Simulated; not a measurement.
# CaF2 (Fluorite, Fm-3m): modes against uniaxial strain along [001], part 2 of 2

Wanted: the shifts of the zone-centre modes of CaF2 (Fluorite, Fm-3m) with strain.

DFT LDA, scalar-relativistic, plane waves, PAW; PAW set soft_1.

So far, highest optical mode at the zone centre (no LO-TO term) (cm⁻¹): step 4 (zone-centre response at rest) 339; step 6 (strain 4 %) 342.

## 8. Zone-centre modes of the member: uniaxial strain of -4 % along [001]

The zone-centre modes follow for uniaxial strain of -4 % along [001], with the response to a field.

File input.yaml:

```yaml
crystal:
  lattice:
    - [0.0, 2.6895633774, 2.5562581616]
    - [2.6895633774, 0.0, 2.5562581616]
    - [2.6895633774, 2.6895633774, 0.0]
  atoms:
    - { symbol: F, position: [0.25, 0.25, 0.25] }
    - { symbol: F, position: [0.75, 0.75, 0.75] }
    - { symbol: Ca, position: [0.0, 0.0, 0.0] }
kpoints:
  mp_grid: { grid: [8, 8, 8] }
hamiltonian:
  xc: lda
  pseudopotentials: { kind: paw, paw: { folder: soft_1 }, xc_functional: pbe }
scf:
  occupations: { method: fixed }
output:
  eigenvalues: true
phonons:
  method: dfpt
  dielectric: true
  rigid_motions: translations
```

Command:

```sh
dft run input.yaml --threads 4 --pin off --max-ram 10240MiB --backend cpu --events-out ev --progress --plain --runs-dir out
```

The job ended after 57 s (4 threads of Intel Xeon at 2.50GHz (Skylake/Cascade Lake), shared host; peak memory 0.82 GiB; 3.3 min of CPU time).

This step gave:

| Property | Result |
| --- | --- |
| sum-rule residual before enforcement | 3.02e-5 eV/Å² |
| miss of the charge sum rule | 1.92e-5 e |
| highest optical mode at the zone centre (no LO-TO term) | 384.5 cm⁻¹ |
| lowest optical zone-centre mode | 286.8 cm⁻¹ |
| mean high-frequency dielectric constant | 2.386 |
| largest Born charge (third of the trace) | 2.387 e |
| mean static dielectric constant | 6.972 |
| top of the zone-centre spectrum with the field | 501.7 cm⁻¹ |

Without the LO-TO term. Patterns of degenerate modes are one choice out of their space. Modes at Γ, with each element's share of the kinetic energy:

| mode | frequency (cm⁻¹) | symmetry | F % | Ca % |
| --- | --- | --- | --- | --- |
| 1 | 0.0 | acoustic | 49 | 51 |
| 2 | 0.0 | acoustic | 49 | 51 |
| 3 | 0.0 | acoustic | 49 | 51 |
| 4 | 286.8 | A2u | 51 | 49 |
| 5 | 293.2 | Eu | 51 | 49 |
| 6 | 293.2 | Eu | 51 | 49 |
| 7 | 333.2 | Eg | 100 | 0 |
| 8 | 333.2 | Eg | 100 | 0 |
| 9 | 384.5 | B1g | 100 | 0 |

Displacements in mode 4 (286.8 cm⁻¹), the largest set to 1:
```
F1   0.00  0.00 -1.00
F2   0.00  0.00 -1.00
Ca3  0.00  0.00  0.95
```

Displacements in mode 9 (384.5 cm⁻¹), the largest set to 1:
```
F1   0.00  0.00  1.00
F2   0.00  0.00 -1.00
Ca3  0.00  0.00  0.00
```

Transverse modes. Infrared lines, with heights relative to the strongest:

```csv
position (cm⁻¹),label,relative intensity
287,A2u,46
293,Eu,100
333,Eg,0.0
384,B1g,0.0
```

Without the LO-TO term the lowest optical mode is real, 287 cm⁻¹, and the highest lies at 384.5 cm⁻¹.

Between step 4 and this run (strain -4 %) the value for the highest optical mode at the zone centre (no LO-TO term) moves from 339 cm⁻¹ to 384 cm⁻¹ (+13 %).

## 9. The series together

The members are set side by side, also those not shown above.

Stress is positive in compression; energies are extrapolated to zero smearing, and E0 is that at rest; the axis is the direction of the strain; the edges not held and the atoms are relaxed in each cell. State of the crystal along the series:

| strain (%) | stress along the axis (GPa) | free strain along [100] (%) | free strain along [010] (%) | E - E0 (meV/atom) | gap on mesh (eV) | ε∞ along the axis | ε∞ across the axis, mean | ε0 along the axis | ε0 across the axis, mean | largest Born charge in size, a third of the trace (e) | top mode with the field, highest of q along x, y and z (cm⁻¹) |
| --- | --- | --- | --- | --- | --- | --- | --- | --- | --- | --- | --- |
| -4 | 6.641 | 1.006 | 1.006 | 10.41 | 7.216 | 2.345 | 2.407 | 6.82 | 7.047 | 2.386 | 501.7 |
| -3 | 4.905 | 0.7453 | 0.7453 | 5.804 | 7.275 | 2.351 | 2.397 | 6.911 | 7.091 | 2.385 | 498.1 |
| -2 | 3.224 | 0.4895 | 0.4895 | 2.579 | 7.321 | 2.357 | 2.388 | 7.015 | 7.142 | 2.383 | 494.4 |
| -1 | 1.59 | 0.2394 | 0.2394 | 0.6575 | 7.356 | 2.363 | 2.378 | 7.135 | 7.202 | 2.382 | 490.7 |
| 0 | -0.008845 | 0 | 0 | 0 | 7.379 | 2.37 | 2.37 | 7.272 | 7.272 | 2.38 | 486.8 |
| 1 | -1.564 | -0.2406 | -0.2406 | 0.6632 | 7.318 | 2.376 | 2.361 | 7.425 | 7.348 | 2.379 | 485.7 |
| 2 | -3.091 | -0.4717 | -0.4717 | 2.481 | 7.248 | 2.383 | 2.353 | 7.6 | 7.435 | 2.378 | 484.5 |
| 3 | -4.592 | -0.6958 | -0.6958 | 5.47 | 7.17 | 2.39 | 2.345 | 7.797 | 7.532 | 2.377 | 483 |
| 4 | -6.071 | -0.9124 | -0.9124 | 9.581 | 7.084 | 2.397 | 2.337 | 8.021 | 7.64 | 2.376 | 481.3 |

Without the LO-TO term; optical modes are counted from below at rest and tracked from member to member by their patterns, and modes that stay within 0.3 cm⁻¹ of each other stand once; labels, where given, are those at rest, then, where named, those of the strained cell; the edges not held and the atoms are relaxed in each cell. Optical modes along the series:

```csv
strain (%),optical mode 1 T1u to Eu pair part (cm⁻¹),optical mode 2 T1u to A2u single part (cm⁻¹),optical mode 3 T2g single part (cm⁻¹),optical mode 4 T2g to Eg pair part (cm⁻¹)
-4,293.2,286.8,384.5,333.2
-3,289.6,285.1,372.4,334.9
-2,285.9,283.1,360.8,336.5
-1,282,280.7,349.7,337.8
0,277.9,277.9,338.8,338.8
1,273.7,274.8,328.3,339.8
2,269.4,271.3,318,340.6
3,264.9,267.4,307.9,341.2
4,260.4,263.1,297.9,341.7
```

Value and slope at zero strain of a cubic (a lower polynomial where under five rows exist) through the rows within 2 % of rest. Slopes at rest:

```
                                 mode  frequency (cm⁻¹)  shift per percent of strain (cm⁻¹)  shift per GPa of compressive stress (cm⁻¹)
   optical mode 1 T1u to Eu pair part             277.9                               -4.13                                        2.62
optical mode 2 T1u to A2u single part             277.9                               -2.95                                        1.87
       optical mode 3 T2g single part             338.8                              -10.68                                        6.78
   optical mode 4 T2g to Eg pair part             338.8                                1.01                                       -0.64
```

## 10. What came out

```json
{"members": "9", "highest optical mode at the zone centre (no LO-TO term), at rest": "338.8 cm⁻¹", "Young’s modulus along [001]": "158 GPa", "optical mode 1 T1u to Eu pair part, shift per percent": "-4.13 cm⁻¹", "optical mode 2 T1u to A2u single part, shift per percent": "-2.95 cm⁻¹", "optical mode 3 T2g single part, shift per percent": "-10.68 cm⁻¹", "optical mode 4 T2g to Eg pair part, shift per percent": "1.01 cm⁻¹"}
```

What this shows: The stress changes by 1.58 GPa for each percent, a Young’s modulus of 158 GPa along [001]. For each percent the free edge responds with -0.24 %. The strain lowers the symmetry: the level at 338.8 cm⁻¹ splits, into 384.5 and 333.2 cm⁻¹ at -4 %. The fastest shift in the table of slopes is -10.7 cm⁻¹ for each percent (optical mode 3 T2g single part), or 6.8 cm⁻¹ for each GPa of compressive stress. For small strain, the measured shift of a line that Raman or infrared light can see, divided by its slope, estimates the stress, if the state of stress is of this kind. For infrared-active modes these slopes hold for the transverse lines; longitudinal ones carry the field and shift otherwise. These are harmonic frequencies at zero temperature: anharmonic shifts, linewidths and thermal expansion are left out. The PAW files were made for PBE; the program adapts parts of them to the functional of the run, but their partial waves stay those of PBE, an approximation that was not tested in this session. Only the zone centre was solved, so an instability at another wavevector cannot show here.

[Logs are printed without paths, hosts, clocks, repeated set-up lines and the standing remarks that a program may print on its own settings, such as how far it seeks lower states.]

[Hosts, paths, dates, database ids (printed as entryN), source tags and the programs' standing remarks are cut or masked in the printed files.]
